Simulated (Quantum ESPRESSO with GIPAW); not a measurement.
# LiF: how strain moves the 19F line

GIPAW runs (PBEsol, plane-wave PAW from pslibrary 1.0.0 recipes, cutoffs 55 and 330 Ry, one 7×7×4 mesh for all shielding runs; Quantum ESPRESSO with GIPAW, a patched development version; no spin-orbit coupling, no macroscopic shape term) on LiF, space group P6_3mc before straining. The cell below is strained in the basal plane, with the c axis held, and the atoms are relaxed in pw.x at each strain, zero included.

```xyz
4
Lattice="3.0609 0.0000 0.0000 -1.5305 2.6509 0.0000 0.0000 0.0000 4.8073" Properties=species:S:1:pos:R:3 pbc="T T T"
F     1.5305    0.8836    2.3741
F     0.0000    1.7672    4.7777
Li    1.5305    0.8836    4.2360
Li    0.0000    1.7672    1.8323
```

The cell is a computed entry of the Materials Project; it need not be the form that is stable at ambient conditions.

The bonds are those of F (atom 1; bound to Li4). One row is withheld.

| strain (%) | mean bond (Å) | σ_iso F (ppm) | σ_iso Li (ppm) | span F (ppm) |
| --- | --- | --- | --- | --- |
| -2 | 1.8259 | 357.82 | 80.404 | 0.1 |
| -1.5 | 1.8323 | 358.75 | 80.527 | 0.1 |
| -1 | 1.8388 | ? | ? | ? |
| 0 | 1.8518 | 361.43 | 80.892 | 0.4 |
| +0.5 | 1.8581 | 362.28 | 81.009 | 0.5 |
| +1 | 1.8648 | 363.15 | 81.128 | 0.5 |
| +2 | 1.8780 | 364.82 | 81.360 | 0.6 |

**Task.** Fit σ_iso of F against strain, judge whether a straight line is enough, and predict the withheld row at -1 %.

1. With n = 6: Σx = 0.000, Σy = 2168.25, Σx² = 11.5000, Σxy = 20.165.

2. Slope b = (nΣxy − ΣxΣy)/(nΣx² − (Σx)²) = 1.75 ppm per %, intercept a = (Σy − bΣx)/n = 361.38 ppm.

3. Residuals (run less line), in the order of the table: -0.05, +0.01, +0.06, +0.03, +0.02, -0.06 ppm. They bend in one sense; the largest is 0.9 % of the range of σ, so a line serves for most purposes and a parabola takes up the rest: σ = 361.42 + 1.748 x − 0.026 x², with residuals of 0.01 ppm or less.

4. At -1 % (inside the fitted range) the line gives 359.62 ppm and the parabola 359.65 ppm.

5. The run gives:

| strain (%) | mean bond (Å) | σ_iso F (ppm) | σ_iso Li (ppm) | span F (ppm) |
| --- | --- | --- | --- | --- |
| -1 | 1.8388 | 359.66 | 80.650 | 0.2 |

Prediction less run: the line misses by -0.04 ppm, the parabola by -0.01 ppm. By the parabola, a strain of +1 % changes σ of F by +1.72 ppm and one of −1 % by -1.77 ppm; the mean slope is +1.75 ppm per %, or 1.3 ppm for 0.01 Å of mean bond length. The shift moves the opposite way, scaled by the slope of a reference line. Over the table σ of Li goes from 80.40 to 81.36 ppm. Zero strain is the database's lattice with relaxed atoms, not this functional's rest cell, and neither cutoff nor mesh was tested for the slopes. The omitted shape term, common to all sites, changes with strain too. This build of gipaw.x prints that it is not audited and that its numbers are no references by themselves. The relaxations ran on cheaper settings and stop at small residual forces, which adds noise that small residuals can't be told from.

Wall times in the study that this comes from, which may hold more runs than are used here (PBEsol, LiF, 4 atoms, k-mesh 7×7×4, cutoff 55 Ry), all on 4 MPI ranks of Arm Neoverse V2, shared host:

| program | run | runs | wall time |
| --- | --- | --- | --- |
| Quantum ESPRESSO's pw.x | SCF | 7 | 3.8 to 4 s each |
| Quantum ESPRESSO's gipaw.x | NMR shieldings | 7 | 43 to 45 s each |

Each time is that of one step. Some steps read the files of earlier runs, which need not all be listed here.

[Banner, clock, file and message-heading lines were taken out of the pw.x and gipaw.x logs.]

[Logs are printed without paths, hosts, clocks, repeated set-up lines and the standing remarks that a program may print on its own settings, such as how far it seeks lower states.]

[Hosts, paths, dates, database ids (printed as entryN), source tags and the programs' standing remarks are cut or masked in the printed files.]

[This study's Quantum ESPRESSO runs used a patched development version (8.0dev).]
